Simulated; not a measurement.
# Functionals, potentials and the resistivity of MnSi (P2_13)

How much do the functional and the lattice constant change phonon scattering in MnSi (P2_13)? The first relaxation steps of the session are not shown, so no cell shown is the starting entry, unless a step says so.

Main program and level: unnamed code; DFT PBE, scalar-relativistic, plane waves, PAW; PAW set soft_1, in the first sound run; inputs show where later runs differ.

**Measured values to reproduce.**

For MnSi (high quality single crystalline plate about 100 micrometre thick, RRR about 100, literature value), “MnSi-nanostructures obtained from thin films: magnetotransport and Hall effect” (2017, arxiv:1706.04046) quotes earlier work: resistivity at 300 K (longitudinal resistivity at room temperature) 180 μΩ cm.

“Helical magnetic order and Fermi surface nesting in non-centrosymmetric ScFeGe” (2020, arxiv:2009.14387) quotes from earlier work for MnSi (bulk crystal): Sommerfeld coefficient γ (linear coefficient of specific heat, quoted for comparison) 32 mJ/(mol K²).

## (1) The cell after earlier relaxation steps

Symmetry: P2_13, No. 198, cubic system. Conventional cell: a = 4.518 Å, b = 4.518 Å, c = 4.518 Å, α = 90.00°, β = 90.00°, γ = 90.00°. Nearest to Mn lie 7 Si at 2.28 to 2.53 Å. Si has 7 Mn at 2.28 to 2.53 Å nearest. Farther neighbours are not listed.

## (2) Tight relaxation

Residual forces and stress shift phonon frequencies, so the cell is relaxed again, with tight thresholds and the mesh and smearing of this input. Earlier relaxation steps are not shown.

File input.yaml:

```yaml
crystal:
  lattice:
    - [4.518337419, 0.0, 0.0]
    - [0.0, 4.518337419, 0.0]
    - [0.0, 0.0, 4.518337419]
  atoms:
    - { symbol: Mn, position: [0.1364155457, 0.1364155457, 0.1364155457], spin: 1.08 }
    - { symbol: Mn, position: [0.3635844543, 0.8635844543, 0.6364155457], spin: 1.08 }
    - { symbol: Mn, position: [0.6364155457, 0.3635844543, 0.8635844543], spin: 1.08 }
    - { symbol: Mn, position: [0.8635844543, 0.6364155457, 0.3635844543], spin: 1.08 }
    - { symbol: Si, position: [0.8451800912, 0.8451800912, 0.8451800912] }
    - { symbol: Si, position: [0.6548199088, 0.1548199088, 0.3451800912] }
    - { symbol: Si, position: [0.3451800912, 0.6548199088, 0.1548199088] }
    - { symbol: Si, position: [0.1548199088, 0.3451800912, 0.6548199088] }
kpoints:
  mp_grid: { grid: [6, 6, 6] }
hamiltonian:
  xc: pbe
  pseudopotentials: { kind: paw, paw: { folder: soft_1 } }
scf:
  occupations: { method: gaussian, width: 0.15 }
output:
  forces: true
  stress: true
  eigenvalues: true
  populations: true
magnetization:
  spin_polarized: true
relax:
  adjacent_minimum: "off"
  f_tol: 0.001
  max_steps: 60
  cell: { stress_tol: 0.01 }
```

Run with:

```bash
> dft run input.yaml --threads 8 --pin off --max-ram 20480MiB --backend cpu --events-out ev --progress --plain --runs-dir out
```

Numbers of over 12 decimals in the logs are rounded to 6 here.

Output:

```text
[the first part of the log is left out]
       -0.000000      -0.000000       0.000228
  P = ⅓ Tr σ = 0.0002 GPa (0.002 kbar)
--- Band table (eV; the first three rows and the last of 48) ---
  k-point 0 ↑: bands = ["-63.4971", "-63.4703", "-63.4703", "-63.4703", "-32.3532", "-32.3532", "-32.3532", "-32.2786", "-32.2786", "-32.2741", "-32.2741", "-32.2741", "-32.1872", "-32.1872", "-32.1872", "-32.1266", "3.0877", "8.1518", "8.1518", "8.1518", "11.0719", "11.0719", "11.0719", "12.4373", "12.4373", "12.4373", "12.9707", "13.2590", "13.2590", "13.5294", "13.5294", "13.5294", "14.0674", "14.0674", "14.0674", "15.6301", "15.6301", "15.6301", "15.6989", "15.6989", "16.7852", "16.7852", "16.7852", "18.9949", "18.9949", "18.9949", "19.7278", "19.7278", "20.1862"]
  k-point 1 ↑: bands = ["-63.4958", "-63.4746", "-63.4699", "-63.4677", "-32.3680", "-32.3582", "-32.3339", "-32.2854", "-32.2838", "-32.2738", "-32.2728", "-32.2617", "-32.1895", "-32.1882", "-32.1820", "-32.1304", "3.2888", "7.1759", "8.2611", "8.8438", "10.4765", "11.1942", "11.6260", "11.8292", "12.0753", "12.8901", "13.2014", "13.2690", "13.4215", "13.5060", "13.5564", "13.5943", "13.9208", "14.0520", "14.3231", "15.3829", "15.4335", "15.6452", "15.7054", "15.9261", "16.5135", "16.7150", "17.2145", "18.4660", "18.7121", "19.0165", "19.0320", "19.9644", "20.4405"]
  k-point 2 ↑: bands = ["-63.4919", "-63.4803", "-63.4687", "-63.4670", "-32.3755", "-32.3679", "-32.3138", "-32.2917", "-32.2910", "-32.2771", "-32.2638", "-32.2546", "-32.1906", "-32.1899", "-32.1715", "-32.1412", "3.8776", "5.9705", "8.5745", "9.2782", "10.1871", "11.2139", "11.3454", "11.6606", "12.3376", "12.5933", "13.3498", "13.3849", "13.4921", "13.5368", "13.6632", "13.7424", "13.8736", "14.1803", "14.4054", "14.9972", "15.3552", "15.5100", "15.7542", "15.9869", "16.3091", "16.5218", "17.6704", "18.1953", "18.2358", "18.4620", "19.4843", "20.3670", "20.8414"]
  k-point 23 ↓: bands = ["-62.3757", "-62.3757", "-62.3757", "-62.3757", "-31.3589", "-31.3589", "-31.3589", "-31.3589", "-31.1480", "-31.1480", "-31.1480", "-31.1480", "-31.0472", "-31.0472", "-31.0472", "-31.0472", "7.0378", "7.0378", "7.0378", "7.0378", "9.8264", "9.8264", "9.8264", "9.8264", "13.8193", "13.8193", "13.8193", "13.8193", "14.0847", "14.0847", "14.0847", "14.0847", "16.0438", "16.0438", "16.0438", "16.0438", "16.2166", "16.2166", "16.2166", "16.2166", "17.2633", "17.2633", "17.2633", "17.2633", "21.3668", "21.3668", "21.3668", "21.3668", "22.2074"]
--- Relaxed structure (3 steps of the walk, 3 accepted, 1 SCFs on fresh bases) ---
  F+E_penalty+E_count = -18142.30010276 eV   max|allowed force component| = 9.702e-5 eV/Å   (the final SCF, on the basis selected at the relaxed cell)
  cell:  # Å, volume = 92.2087 Å³
    - [4.517768, 0, 0]
    - [0, 4.517768, 0.0]
    - [0, 0.0, 4.517768]
  atoms:
    - { symbol: Mn, position: [0.136434, 0.136434, 0.136434] }
    - { symbol: Mn, position: [0.363566, 0.863566, 0.636434] }
    - { symbol: Mn, position: [0.636434, 0.363566, 0.863566] }
    - { symbol: Mn, position: [0.863566, 0.636434, 0.363566] }
    - { symbol: Si, position: [0.845164, 0.845164, 0.845164] }
    - { symbol: Si, position: [0.654836, 0.154836, 0.345164] }
    - { symbol: Si, position: [0.345164, 0.654836, 0.154836] }
    - { symbol: Si, position: [0.154836, 0.345164, 0.654836] }
--- Löwdin populations: 8 sites ---
  site symbol       q [e]    m [muB]
     0     Mn     14.5915     1.0569
     1     Mn     14.5915     1.0569
     2     Mn     14.5915     1.0569
     3     Mn     14.5915     1.0569
     4     Si      4.1625    -0.0958
     5     Si      4.1625    -0.0958
     6     Si      4.1625    -0.0958
     7     Si      4.1625    -0.0958
  spilling = 0.012945 (of n_electrons = 76.000000)
```

It took 17 s on 8 threads of Arm Neoverse V2, shared host; peak memory 0.59 GiB.

Little changed from the start: no atom moved by 0.005 Å and no cell edge by 0.1 %.

This step gave:

- magnetization: 3.833 μB
- absolute magnetization: 4.431 μB
- site moments: 0.9661, 0.9661, 0.9661, 0.9661, -0.03755, -0.03755, -0.03755, -0.03755 μB
- pressure: 2.28e-4 GPa
- volume per atom: 11.53 Å³/atom
- metallic on mesh: yes
- gap on the k-mesh: 0 eV

The largest force is now 9.7e-5 eV/Å and the largest stress component 2.3e-4 GPa.

## (3) Tight relaxation (LDA, PAW)

The cell is relaxed at this level, with tight thresholds.

This step: DFT LDA, scalar-relativistic, plane waves, PAW; PAW set soft_1.

input.yaml, as its differences from that of step 2:

```diff
@@ -17,4 +17,4 @@
 hamiltonian:
-  xc: pbe
-  pseudopotentials: { kind: paw, paw: { folder: soft_1 } }
+  xc: lda
+  pseudopotentials: { kind: paw, paw: { folder: soft_1 }, xc_functional: pbe }
 scf:
```

Output:

```text
[the first part of the log is left out]
       -0.000000       0.000000      -0.000500
  P = ⅓ Tr σ = -0.0005 GPa (-0.005 kbar)
--- Band table (eV; the first three rows and the last of 48) ---
[...]
--- Relaxed structure (8 steps of the walk, 8 accepted, 2 SCFs on fresh bases) ---
[...]
cell:  # Å, volume = 86.8240 Å³
    - [4.428058, 0, 0]
    - [0, 4.428058, 0]
    - [0, 0, 4.428058]
  atoms:
    - { symbol: Mn, position: [0.137324, 0.137324, 0.137324] }
    - { symbol: Mn, position: [0.362676, 0.862676, 0.637324] }
    - { symbol: Mn, position: [0.637324, 0.362676, 0.862676] }
    - { symbol: Mn, position: [0.862676, 0.637324, 0.362676] }
    - { symbol: Si, position: [0.845397, 0.845397, 0.845397] }
    - { symbol: Si, position: [0.654603, 0.154603, 0.345397] }
    - { symbol: Si, position: [0.345397, 0.654603, 0.154603] }
    - { symbol: Si, position: [0.154603, 0.345397, 0.654603] }
--- Löwdin populations: 8 sites ---
  site symbol       q [e]    m [muB]
     0     Mn     14.6486     0.6721
     1     Mn     14.6486     0.6721
     2     Mn     14.6486     0.6721
     3     Mn     14.6486     0.6721
     4     Si      4.1100    -0.0499
     5     Si      4.1100    -0.0499
     6     Si      4.1100    -0.0499
     7     Si      4.1100    -0.0499
  spilling = 0.012707 (of n_electrons = 76.000000)
```

It took 38 s on 8 threads; peak memory 0.58 GiB; 4.6 min of CPU time.

Step by step:

```
step  energy less that of the first step (eV)  largest force component (eV/Å)  pressure (GPa)  volume (Å³)
   1                                   0.0000                          0.0728          -12.52        92.24
   2                                  -0.1977                          0.0382           -4.81        88.68
   3                                  -0.2278                          0.0006            0.61        86.62
   4                                  -0.2277                          0.0208           -0.23        86.91
   5                                  -0.2280                          0.0021            0.01        86.83
   6                                  -0.2280                          0.0019            0.01        86.84
   7                                  -0.2280                          0.0000            0.00        86.84
   8                                  -0.2224                          0.0003           -0.04        86.84
   9                                  -0.2224                          0.0000            0.00        86.82
  10                                  -0.2224                          0.0000            0.00        86.82
```

The log counts 2 steps on a newly chosen plane-wave basis, not all of them marked here; energy and pressure can jump at such steps.

```
conventional cell, symmetrised  before  after  change
                         a (Å)   4.518  4.428  -2.0 %
                         b (Å)   4.518  4.428  -2.0 %
                         c (Å)   4.518  4.428  -2.0 %
              volume (Å³/atom)   11.53  10.85  -5.9 %
```

Final coordinates:

```cif
data_structure
_symmetry_space_group_name_H-M 'P 1'
_symmetry_Int_Tables_number 1
_cell_length_a 4.4281
_cell_length_b 4.4281
_cell_length_c 4.4281
_cell_angle_alpha 90.000
_cell_angle_beta 90.000
_cell_angle_gamma 90.000
_cell_volume 86.82
loop_
_atom_site_label
_atom_site_type_symbol
_atom_site_fract_x
_atom_site_fract_y
_atom_site_fract_z
_atom_site_occupancy
Mn1 Mn 0.13732 0.13732 0.13732 1
Mn2 Mn 0.36268 0.86268 0.63732 1
Mn3 Mn 0.63732 0.36268 0.86268 1
Mn4 Mn 0.86268 0.63732 0.36268 1
Si5 Si 0.84540 0.84540 0.84540 1
Si6 Si 0.65460 0.15460 0.34540 1
Si7 Si 0.34540 0.65460 0.15460 1
Si8 Si 0.15460 0.34540 0.65460 1
```

This step gave:

```yaml
magnetization: 2.487 μB
absolute_magnetization: 2.756 μB
site_moments: 0.6076, 0.6076, 0.6076, 0.6076, -0.01664, -0.01664, -0.01664, -0.01664 μB
pressure: -5.00e-4 GPa
volume_per_atom: 10.85 Å³/atom
```

The largest force is now 9.5e-6 eV/Å and the largest stress component 5.0e-4 GPa, small enough for phonons.

[end of part 1 of 5]

[Logs are printed without paths, hosts, clocks, repeated set-up lines and the standing remarks that a program may print on its own settings, such as how far it seeks lower states.]

[Hosts, paths, dates, database ids (printed as entryN), source tags and the programs' standing remarks are cut or masked in the printed files.]
